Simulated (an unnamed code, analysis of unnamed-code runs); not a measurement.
**KAuF4 (I4/mcm): the host for defect calculations**

Aim: the runs on the perfect crystal KAuF4 (I4/mcm) that a defect calculation needs first.

Main program and level: unnamed code; plane-wave PAW DFT, PBEsol; relaxation of the host's cell and atoms, in the first sound run; inputs show where later runs differ.

## (1) Starting point

It takes space group I4/mcm (No. 140, tetragonal). The conventional cell has a = 6.005 Å, b = 6.005 Å, c = 11.328 Å, α = 90.00°, β = 90.00°, γ = 90.00°. K has 8 F at 2.69 Å nearest. Nearest to Au lie 4 F at 1.94 Å. Nearest to F lie 1 Au at 1.94 Å and 2 K at 2.69 Å. Farther neighbours and most contacts between anions are not listed.

## (2) Host cell relaxation

Lattice and positions are set free, within the symmetry that the program keeps.

Input file cell/input.yaml:

```yaml
crystal:
  lattice:
    - [-3.002541, 3.002541, 5.6639012]
    - [3.002541, -3.002541, 5.6639012]
    - [3.002541, 3.002541, -5.6639012]
  atoms:
    - { symbol: K, position: [0.75, 0.75, 0.0] }
    - { symbol: K, position: [0.25, 0.25, 0.0] }
    - { symbol: Au, position: [0.0, 0.5, 0.5] }
    - { symbol: Au, position: [0.5, 0.0, 0.5] }
    - { symbol: F, position: [0.95683831, 0.45683831, 0.17378484] }
    - { symbol: F, position: [0.71694653, 0.21694653, 0.17378484] }
    - { symbol: F, position: [0.04316169, 0.54316169, 0.82621516] }
    - { symbol: F, position: [0.54316169, 0.71694653, 0.5] }
    - { symbol: F, position: [0.28305347, 0.78305347, 0.82621516] }
    - { symbol: F, position: [0.78305347, 0.95683831, 0.5] }
    - { symbol: F, position: [0.45683831, 0.28305347, 0.5] }
    - { symbol: F, position: [0.21694653, 0.04316169, 0.5] }
basis:
  ecutwfc: 420
  xc_grid: 2
hamiltonian:
  xc: pbesol
kpoints:
  mp_grid: { grid: [7, 7, 7] }
scf:
  occupations: { method: fixed }
  max_iter: 100
relax:
  f_tol: 0.005
  max_steps: 60
  cell: {}
output:
  forces: true
  stress: true
checkpoint:
  write: "../cell.run"
  compress: false
  write_wavefunctions: false
  write_every: 100000
```

The run is started by

```bash
$ dft run input.yaml --threads 4 --pin off --max-ram 7536MiB --backend cpu --events-out ev --progress --plain --runs-dir out
```

Numbers of over 12 decimals in the logs are rounded to 6 here.

What it wrote:

```text
[... repeated set-up lines and file paths are left out, and long positions are rounded to six places ...]
Engine: dft, x86_64-unknown-linux-gnu
Pseudopotentials: kind: paw
Pseudopotential: K, paw, valence charge 9, recommended cutoff 420 eV (normal), K.paw
Pseudopotential: Au, paw, valence charge 19, recommended cutoff 420 eV (normal), Au.paw
Pseudopotential: F, paw, valence charge 7, recommended cutoff 420 eV (normal), F.paw
Functional definition: PBEsol
  exchange = pbesol_x
  correlation = pbesol_c
Crystal: 12 atoms, lattice volume = 204.246 Å³
Basis set: ecut = 420 eV, 4011 PW (Γ), exchange–correlation on 96×96×96 points (8 copies of the dense FFT grid, shifted against one another)
Bands: 68, of which v1, the nominal top of the filled ones, is band 56 counted from 1 (55 counted from 0)
Symmetry: 16 space group operations
Space group: I4/mcm (ITA 140), of the structure as read, at distance tolerance 5.9e-5 Å
k-points: 40 of 343
Non-local potential: K, projectors of the file, l = 0: 3, l = 1: 2, l = 2: 2
Non-local potential: Au, projectors of the file, l = 0: 3, l = 1: 2, l = 2: 2, l = 3: 1
Non-local potential: F, projectors of the file, l = 0: 2, l = 1: 2, l = 2: 1
PAW form: soft (Blöchl's): semilocal exchange-correlation on the pseudo side does not see the compensation charge
PAW frozen core: K, regenerated for the run's functional, and the local potential with it (the file was generated under x = pbe(κ = 0.804, μ = 0.219515), c = pbe(β = 0.066725))
PAW frozen core: Au, regenerated for the run's functional, and the local potential with it (the file was generated under x = pbe(κ = 0.804, μ = 0.219515), c = pbe(β = 0.066725))
PAW frozen core: F, regenerated for the run's functional, and the local potential with it (the file was generated under x = pbe(κ = 0.804, μ = 0.219515), c = pbe(β = 0.066725))
PAW one-centre angular grid: K, 110 points (default); XC on 64 Gauss nodes
PAW one-centre angular grid: Au, 590 points (default); XC on 64 Gauss nodes
PAW one-centre angular grid: F, 110 points (default); XC on 64 Gauss nodes
Initial density: superposition of atomic densities (neutral atoms: chi_scale 0, normalization atom), corrected by the library's trained network
Initial wavefunctions: pseudopotential atomic-orbital guess
Functional: x = pbesol(κ = 0.804, μ = 0.123457), c = pbesol(β = 0.046)
SCF iter   1: F=—  HF=-35448.857754 eV  |F-HF|=—  |Δ(HF+E_count)|=         —  Δρ=1.14e-2  dr2=1.57e-1  ethr=1.77e-3  ⟨swp⟩=5.0  Hψ=8927  notcnv=0  defer=399
preconditioner: auto → Resta (q_TF=auto, 2.468 Å⁻¹)  ε∞=3.6  [insulator: Δε(μ)=2.376 eV  Ē_g=15.700 eV  n_scr=60 (ndim 8)  ℏωp=25.5 eV  f_vac=0.203  ε∞_Penn≈3.6]
SCF iter   2: F=—  HF=-35448.817519 eV  |F-HF|=—  |Δ(HF+E_count)|=   4.02e-2  Δρ=2.60e-3  dr2=1.01e-2  ethr=1.40e-4  ⟨swp⟩=2.0  Hψ=4916  notcnv=0  defer=400
SCF iter   3: F=—  HF=-35448.816269 eV  |F-HF|=—  |Δ(HF+E_count)|=   1.25e-3  Δρ=9.35e-4  dr2=9.70e-4  ethr=8.98e-6  ⟨swp⟩=2.4  Hψ=3759  notcnv=0  defer=360
automatic band count: iteration 3 solves 67 bands in place of 68: the levels show a gap, and the empty bands left out lie too high to hold charge; the band table lists the bands solved (type scf.n_extra_bands for more)
SCF iter   4: F=—  HF=-35448.816559 eV  |F-HF|=—  |Δ(HF+E_count)|=   2.90e-4  Δρ=3.31e-4  dr2=1.27e-4  ethr=8.66e-7  ⟨swp⟩=2.4  Hψ=4387  notcnv=0  defer=360
SCF iter   5: F=—  HF=-35448.816626 eV  |F-HF|=—  |Δ(HF+E_count)|=   6.61e-5  Δρ=4.55e-5  dr2=4.76e-6  ethr=1.14e-7  ⟨swp⟩=2.0  Hψ=4114  notcnv=0  defer=279
SCF iter   6: F=—  HF=-35448.816688 eV  |F-HF|=—  |Δ(HF+E_count)|=   6.24e-5  Δρ=9.39e-6  dr2=2.33e-7  ethr=4.25e-9  ⟨swp⟩=2.0  Hψ=3947  notcnv=0  defer=250
SCF iter   7: F=-35448.816688 eV  HF=-35448.816688 eV  |F-HF|=3.12e-8  |Δ(HF+E_count)|=   4.56e-7  Δρ=2.58e-6  dr2=1.42e-8  ethr=8.93e-11  ⟨swp⟩=4.0  Hψ=8840  notcnv=0
SCF 1 converged in 7 iterations: F = -35448.816688 eV  dr2 = 1.42e-8
  greatest PAW one-centre occupation: 1.001 electrons in one spin orbital (limit 2), on the Au atom at site 3 (counted from 0), in its partial waves of l = 0
relax step   1: F+E_penalty+E_count = -35448.81668840 eV  Δ(F+E_penalty+E_count) = +0.000e0 eV  max|allowed force component| = 1.687e-1 eV/Å  Δτ_max = 0.0000 Å  P = -0.496 GPa  Ω = 204.246 Å³  (7 SCF iters, dr2 threshold 1.00e-7 eV, accepted)
[... the SCF cycles and remarks between the steps are left out from here to the last step ...]
relax step   2: F+E_penalty+E_count = -35448.81894535 eV  Δ(F+E_penalty+E_count) = -2.257e-3 eV  max|allowed force component| = 2.422e-2 eV/Å  Δτ_max = 0.0179 Å  P = -0.260 GPa  Ω = 207.465 Å³  energy of the carried Pulay correction = -1.076e-2 eV  (6 SCF iters, dr2 threshold 1.20e-6 eV, accepted)
relax step   3: F+E_penalty+E_count = -35448.82195534 eV  Δ(F+E_penalty+E_count) = -3.010e-3 eV  max|allowed force component| = 4.023e-3 eV/Å  Δτ_max = 0.0030 Å  P = +0.024 GPa  Ω = 206.756 Å³  energy of the carried Pulay correction = -8.403e-3 eV  (5 SCF iters, dr2 threshold 2.98e-7 eV, accepted)
relax step   4: F+E_penalty+E_count = -35448.83108185 eV  Δ(F+E_penalty+E_count) = -9.127e-3 eV  max|allowed force component| = 4.213e-3 eV/Å  Δτ_max = 0.0000 Å  P = +0.109 GPa  Ω = 206.756 Å³  stress off target by 1.31e-1 GPa  SCF on the basis re-selected at this cell (its energy is not comparable with the rows above)  (6 SCF iters)
relax step   5: F+E_penalty+E_count = -35448.82902623 eV  Δ(F+E_penalty+E_count) = +2.056e-3 eV  max|allowed force component| = 1.193e-3 eV/Å  Δτ_max = 0.0035 Å  P = +0.015 GPa  Ω = 207.451 Å³  energy of the carried Pulay correction = -2.419e-3 eV  (6 SCF iters, dr2 threshold 4.27e-8 eV, accepted)
iter 1 solved again at ethr=3.47e-7 eV; its pass at ethr=3.10e-3 eV (dr2=3.89e-4 eV) is discarded
SCF iter   1: F=—  HF=-35448.830970 eV  |F-HF|=—  |Δ(HF+E_count)|=         —  Δρ=8.66e-5  dr2=7.49e-7  ethr=3.47e-7  ⟨swp⟩=3.7  Hψ=15124  notcnv=0  defer=400
SCF iter   2: F=—  HF=-35448.831388 eV  |F-HF|=—  |Δ(HF+E_count)|=   4.17e-4  Δρ=4.27e-5  dr2=2.13e-7  ethr=6.69e-10  ⟨swp⟩=2.0  Hψ=4359  notcnv=0  defer=400
SCF iter   3: F=—  HF=-35448.831504 eV  |F-HF|=—  |Δ(HF+E_count)|=   1.17e-4  Δρ=1.30e-5  dr2=3.79e-8  ethr=1.90e-10  ⟨swp⟩=2.0  Hψ=3936  notcnv=0  defer=400
SCF iter   4: F=—  HF=-35448.831514 eV  |F-HF|=—  |Δ(HF+E_count)|=   9.99e-6  Δρ=9.01e-7  dr2=1.79e-9  ethr=3.38e-11  ⟨swp⟩=2.1  Hψ=4088  notcnv=0  defer=400
SCF iter   5: F=—  HF=-35448.831514 eV  |F-HF|=—  |Δ(HF+E_count)|=  9.39e-10  Δρ=4.76e-7  dr2=5.29e-10  ethr=1.60e-12  ⟨swp⟩=2.0  Hψ=3817  notcnv=0  defer=400
SCF iter   6: F=-35448.831514 eV  HF=-35448.831514 eV  |F-HF|=3.64e-11  |Δ(HF+E_count)|=   9.23e-9  Δρ=8.27e-8  dr2=1.31e-11  ethr=1.00e-12  ⟨swp⟩=3.0  Hψ=9869  notcnv=0
SCF 6 converged in 6 iterations: F = -35448.831514 eV  dr2 = 1.31e-11
relax step   6: F+E_penalty+E_count = -35448.83151421 eV  Δ(F+E_penalty+E_count) = -2.488e-3 eV  max|allowed force component| = 1.205e-3 eV/Å  Δτ_max = 0.0000 Å  P = +0.027 GPa  Ω = 207.451 Å³  stress off target by 4.43e-2 GPa  SCF on the basis re-selected at this cell (its energy is not comparable with the rows above)  (6 SCF iters)
basis re-selected at this cell: Δ(F+E_penalty+E_count) = -2.488e-3 eV, ΔP = +0.012 GPa vs the last step (what re-selecting the basis moved, of the pressure what is left beyond the Pulay correction that the steps carried, after the strain that the cell walked [...]
SCF converged after 6 iterations
Free energy (F): -35448.831514 eV
Harris-Foulkes:  -35448.831514 eV  (|F-HF|=3.64e-11)
Internal energy: -35448.831514 eV  (E = F + TS)
E sigma→0 (E₀):  -35448.831514 eV
Fermi energy:    2.596655 eV
--- Per-component energies (eV) ---
  E_band       = -1540.882526
  E_kinetic    = 3348.938601
  E_local      = -12976.192982  (includes V_loc(G=0)·N_el)
  E_nonlocal   = 772.470052
  E_hartree    = 5147.520661
  E_xc         = -1342.089475
  E_vxc        = -1678.112581  (∫ρ·V_xc dr)
  E_paw        = -22198.162710  (= ΣΔE_a)
  E_vpaw       = -1303.045296  (= ΣTr[D̂ρ^β])
  E_aug_tail   = 0.018140  (compensation charges beyond the density's cutoff)
  E_ewald      = -8202.508072
  E_core_change = 1.174270  (= ΣΔE_core)
  E_smearing   = -0.000000  (= −TS)
  E_closure    = 0.000000  (closes the sum)
  Σ components = -35448.831514   (vs F -35448.831514, Δ=0.00e0)
--- Forces (eV/Å), atoms counted from 1 ---
  atom   1  K      0.00000000    -0.00000000     0.00000000
  atom   2  K     -0.00000000     0.00000000     0.00000000
  atom   3  Au     0.00000000    -0.00000000     0.00000000
  atom   4  Au     0.00000000     0.00000000     0.00000000
  atom   5  F     -0.00120517    -0.00120517    -0.00053275
  atom   6  F     -0.00120517    -0.00120517     0.00053275
  atom   7  F      0.00120517     0.00120517     0.00053275
  atom   8  F     -0.00120517     0.00120517     0.00053275
  atom   9  F      0.00120517     0.00120517    -0.00053275
  atom  10  F     -0.00120517     0.00120517    -0.00053275
  atom  11  F      0.00120517    -0.00120517    -0.00053275
  atom  12  F      0.00120517    -0.00120517     0.00053275
  max |Σ_I F_I| component: 3.90e-18 eV/Å
--- Stress (GPa, compression-positive) ---
        0.044323       0.000000       0.000000
        0.000000       0.044323       0.000000
       -0.000000       0.000000      -0.008596
  P = ⅓ Tr σ = 0.0267 GPa (0.267 kbar)
--- Relaxed structure (4 steps of the walk, 4 accepted, 2 SCFs on fresh bases) ---
  F+E_penalty+E_count = -35448.83151421 eV   max|allowed force component| = 1.205e-3 eV/Å   (the final SCF, on the basis selected at the relaxed cell)
  cell:  # Å, volume = 207.4507 Å³
    - [-3.025250, 3.025250, 5.666728]
    - [3.025250, -3.025250, 5.666728]
    - [3.025250, 3.025250, -5.666728]
  atoms:
    - { symbol: K, position: [0.750000, 0.750000, 1.1735583496038462e-19] }
    - { symbol: K, position: [0.250000, 0.250000, 1.1735583496038433e-19] }
    - { symbol: Au, position: [0, 0.5, 0.5] }
    - { symbol: Au, position: [0.5, 0, 0.5] }
    - { symbol: F, position: [0.958683, 0.458683, 0.178470] }
    - { symbol: F, position: [0.719786, 0.219786, 0.178470] }
    - { symbol: F, position: [0.041317, 0.541317, 0.821530] }
    - { symbol: F, position: [0.541317, 0.719786, 0.500000] }
    - { symbol: F, position: [0.280214, 0.780214, 0.821530] }
    - { symbol: F, position: [0.780214, 0.958683, 0.500000] }
    - { symbol: F, position: [0.458683, 0.280214, 0.500000] }
    - { symbol: F, position: [0.219786, 0.041317, 0.5] }
```

Run time: 10 s. Hardware: 4 threads of AMD EPYC 9R45, shared host; peak memory 0.95 GiB.

The steps of the relaxation:

```csv
step,energy less that of the first step (eV),largest force component (eV/Å),pressure (GPa),volume (Å³)
1,0.0000,0.1687,-0.50,204.25
2,-0.0023,0.0242,-0.26,207.47
3,-0.0053,0.0040,0.02,206.76
4,-0.0144,0.0042,0.11,206.76
5,-0.0123,0.0012,0.02,207.45
6*,-0.0148,0.0012,0.03,207.45
```

Relaxation steps marked * repeat the geometry before them on a plane-wave basis chosen anew for their cell, so energy and pressure can jump there. The log counts 2 steps on a newly chosen plane-wave basis, not all of them marked here; energy and pressure can jump at such steps.

The run keeps the 16 symmetry operations that it works with, so distortions that break them were not tested.

```csv
"conventional cell, symmetrised",before,after,change
a (Å),6.005,6.051,+0.8 %
b (Å),6.005,6.051,+0.8 %
c (Å),11.328,11.333,+0.0 %
volume (Å³/atom),17.02,17.29,+1.6 %
```

The atoms that moved most (Å, as changes of fractional coordinates times the final cell):

```csv
atom,dx,dy,dz,length
F12,-0.014,0.014,0.006,0.021
F11,-0.014,0.014,-0.006,0.021
F6,0.014,0.014,0.006,0.021
F5,0.014,0.014,-0.006,0.021
F9,-0.014,-0.014,-0.006,0.021
F7,-0.014,-0.014,0.006,0.021
F10,0.014,-0.014,-0.006,0.021
F8,0.014,-0.014,0.006,0.021
```

This step gave:

* pressure: 0.02668 GPa

The relaxation ends with a largest force component of 0.0012 eV/Å and a pressure of 0.03 GPa.

## (3) Dielectric tensors of the host

The response to a uniform electric field gives the electronic dielectric tensor.

This step: plane-wave PAW DFPT, PBEsol; dielectric tensors, Born charges and zone-centre modes of the host (unnamed code).

Input file eps/input.yaml:

```yaml
crystal:
  lattice:
    - [-3.0252500916, 3.0252500916, 5.6667284181]
    - [3.0252500916, -3.0252500916, 5.6667284181]
    - [3.0252500916, 3.0252500916, -5.6667284181]
  atoms:
    - { symbol: K, position: [0.75, 0.75, 0.0] }
    - { symbol: K, position: [0.25, 0.25, 0.0] }
    - { symbol: Au, position: [0.0, 0.5, 0.5] }
    - { symbol: Au, position: [0.5, 0.0, 0.5] }
    - { symbol: F, position: [0.9586833815, 0.4586833815, 0.1784695135] }
    - { symbol: F, position: [0.719786132, 0.219786132, 0.1784695135] }
    - { symbol: F, position: [0.0413166185, 0.5413166185, 0.8215304865] }
    - { symbol: F, position: [0.5413166185, 0.719786132, 0.5] }
    - { symbol: F, position: [0.280213868, 0.780213868, 0.8215304865] }
    - { symbol: F, position: [0.780213868, 0.9586833815, 0.5] }
    - { symbol: F, position: [0.4586833815, 0.280213868, 0.5] }
    - { symbol: F, position: [0.219786132, 0.0413166185, 0.5] }
basis:
  ecutwfc: 420
hamiltonian:
  xc: pbesol
kpoints:
  mp_grid: { grid: [6, 6, 6] }
scf:
  occupations: { method: fixed }
  max_iter: 100
phonons:
  method: dfpt
  dielectric: true
  rigid_motions: translations
```

What it wrote:

```text
[...]
Crystal: 12 atoms, lattice volume = 207.451 Å³
Basis set: ecut = 420 eV, 4051 PW (Γ), exchange–correlation on 96×96×96 points (8 copies of the dense FFT grid, shifted against one another)
Bands: 68, of which v1, the nominal top of the filled ones, is band 56 counted from 1 (55 counted from 0)
Symmetry: 16 space group operations
k-points: 112 of 216 (irreducible under 1 space group operation, time reversal used)
[...]
SCF iter   1: F=—  HF=-35448.869805 eV  |F-HF|=—  |Δ(HF+E_count)|=         —  Δρ=1.12e-2  dr2=1.52e-1  ethr=1.77e-3  ⟨swp⟩=5.0  Hψ=25661  notcnv=0  defer=1119
[...]
SCF iter   9: F=-35448.831640 eV  HF=-35448.831640 eV  |F-HF|=5.82e-11  |Δ(HF+E_count)|=   2.86e-9  Δρ=1.25e-7  dr2=3.64e-11  ethr=1.00e-12  ⟨swp⟩=15.6  Hψ=53293  notcnv=0
SCF 1 converged in 9 iterations: F = -35448.831640 eV  dr2 = 3.64e-11
[...]
NSCF: frozen V_eff on 4 k-points
DFPT response loops at Γ: preconditioner auto → none (the input reference at scf.mixing.eps_inf says where Resta's filter doesn't serve); β = 0.50; Broyden in place of MSR1
── the response to a field inside a basis, on 6×6×6 k-points: an SCF that follows is theirs, and a resumed run solves both again ──
Bands: 57, of which v1, the nominal top of the filled ones, is band 56 counted from 1 (55 counted from 0)
k-points: 28 of 216
[...]
Eigensolver: Dense (28 Hₖ)
SCF iter   1: F=—  HF=-35448.455471 eV  |F-HF|=—  |Δ(HF+E_count)|=         —  Δρ=4.83e-4  dr2=1.50e-4  ethr=1.00e-1
[...]
SCF iter   6: F=-35448.455587 eV  HF=-35448.455587 eV  |F-HF|=5.55e-8  |Δ(HF+E_count)|=   2.73e-7  Δρ=1.96e-6  dr2=1.36e-8  ethr=1.10e-10
SCF 1 converged in 6 iterations: F = -35448.455587 eV  dr2 = 1.36e-8
[...]
SCF converged after 9 iterations
Free energy (F): -35448.831640 eV
[...]
Internal energy: -35448.831640 eV  (E = F + TS)
E sigma→0 (E₀):  -35448.831640 eV
Fermi energy:    2.603665 eV
[...]
--- Band table (eV; the first three rows and the last of 112) ---
[...]
[... further k-points left out ...]
--- Phonons (Γ-DFPT): 6 representative perturbations + reference, on 112 of 216 k-points (Σ response iterations 24) ---
  k mesh reduced under 1 symmetry operation, with k and −k counted as one. Each operation leaves every solved perturbation unchanged. A smaller set is not considered because the run solves the response to a homogeneous field
  ASR residual: 1.191e-4 → 0.000e0 eV/Å²; symmetrization residual: 8.999e-6 eV/Å²
  ASR residual per site (eV/Å²): 2.56e-5 2.56e-5 1.19e-4 1.19e-4 2.40e-5 2.40e-5 2.40e-5 2.40e-5 2.40e-5 2.40e-5 2.40e-5 2.40e-5
  Γ frequencies (cm⁻¹): 0.00 0.00 0.00 48.36 53.69 53.69 58.09 58.09 93.79 113.08 115.90 115.90 123.03 123.03 128.77 138.01 138.01 158.61 197.21 206.42 210.20 230.71 235.70 240.73 240.73 243.55 250.25 250.25 545.37 545.37 570.29 573.16 574.70 577.76 577.76 [...]
  ε∞ (high-frequency dielectric tensor):
        2.292653    -0.000000     0.000000
       -0.000000     2.292653     0.000000
        0.000000     0.000000     2.425885
  ε⁰ (static dielectric tensor: ions relaxed, cell fixed):
        4.582144    -0.000000    -0.000000
       -0.000000     4.582144    -0.000000
       -0.000000    -0.000000     4.682286
  ε⁰ − ε∞ (ionic part):
        2.289491    -0.000000    -0.000000
       -0.000000     2.289491    -0.000000
       -0.000000    -0.000000     2.256401
  softest optical mode at Γ: 48.36 cm⁻¹; the repairs (sum rule, projections) moved no ω² at Γ by more than (2.24 cm⁻¹)²
  Born effective charges Z* (e; rows j = field, columns β = displacement):
    site 0:
         1.23433   -0.00000   -0.00000
        -0.00000    1.23433    0.00000
        -0.00000   -0.00000    1.43494
    site 1:
         1.23433   -0.00000   -0.00000
        -0.00000    1.23433    0.00000
         0.00000   -0.00000    1.43494
    site 2:
         1.83129    0.82180   -0.00000
         0.82180    1.83129    0.00000
         0.00000   -0.00000    2.32774
    site 3:
         1.83129   -0.82180   -0.00000
        -0.82180    1.83129    0.00000
         0.00000   -0.00000    2.32774
    site 4:
        -0.76640   -0.27464    0.40517
        -0.27464   -0.76640    0.40517
         0.37345    0.37345   -0.94067
    site 5:
        -0.76640   -0.27464   -0.40517
        -0.27464   -0.76640   -0.40517
        -0.37345   -0.37345   -0.94067
    site 6:
        -0.76640   -0.27464    0.40517
        -0.27464   -0.76640    0.40517
         0.37345    0.37345   -0.94067
    site 7:
        -0.76640    0.27464   -0.40517
         0.27464   -0.76640    0.40517
        -0.37345    0.37345   -0.94067
    site 8:
        -0.76640   -0.27464   -0.40517
        -0.27464   -0.76640   -0.40517
        -0.37345   -0.37345   -0.94067
    site 9:
        -0.76640    0.27464    0.40517
         0.27464   -0.76640   -0.40517
         0.37345   -0.37345   -0.94067
    site 10:
        -0.76640    0.27464   -0.40517
[...]
site 11:
[...]
Z* charge neutrality: 8.240e-3 e pre-enforcement
  solved inside a basis spanned on kpoints, on 6×6×6 k-points, its susceptibility summed on 8×8×10: ε∞ is read to err by 8.0e-3, Z* by 2.3e-2 e (field_mesh: kpoints solves on kpoints); Z* is corrected for what the basis lacks
  optical modes at Γ without the LO–TO term, one row a degenerate level:
      ω (cm⁻¹)  modes    IR ((D/Å)²/amu)
[...]
optical modes at Γ + LO–TO along q̂ = [1.0000, 0.0000, 0.0000]:
      ω (cm⁻¹)  modes    IR ((D/Å)²/amu)
[...]
optical modes at Γ + LO–TO along q̂ = [0.0000, 1.0000, 0.0000]:
      ω (cm⁻¹)  modes    IR ((D/Å)²/amu)
[...]
optical modes at Γ + LO–TO along q̂ = [0.0000, 0.0000, 1.0000]:
      ω (cm⁻¹)  modes    IR ((D/Å)²/amu)
[...]
210.20      1             0.0000
        234.29      1             0.4557
        235.70      1             0.0000
        240.73      2             2.6187
        243.55      1             0.0000
        250.25      2             1.6145
        545.37      2             0.0000
        570.29      1             0.0000
        573.16      1             0.0000
        574.70      1             0.0000
        577.76      2            14.2730
        624.20      1            12.5810
```

The job ended after 3.2 min (4 threads; peak memory 5.1 GiB).

Electronic dielectric tensor:

```
2.29 0.00 0.00
0.00 2.29 0.00
0.00 0.00 2.43
```

Static dielectric tensor:

```
4.58 0.00 0.00
0.00 4.58 0.00
0.00 0.00 4.68
```

The principal values of the electronic dielectric tensor are 2.29, 2.29 and 2.43. The principal values of the static dielectric tensor are 4.58, 4.58 and 4.68.

(Part 1 of 3 ends here.)

[Logs are printed without paths, hosts, clocks, repeated set-up lines and the standing remarks that a program may print on its own settings, such as how far it seeks lower states.]

[Hosts, paths, dates, database ids (printed as entryN), source tags and the programs' standing remarks are cut or masked in the printed files.]

[Runs of the host that timed out are not shown.]

[For some hosts the program warned that the k-mesh of the response run may be too coarse for force constants and the static dielectric constant; such warnings are not always shown.]
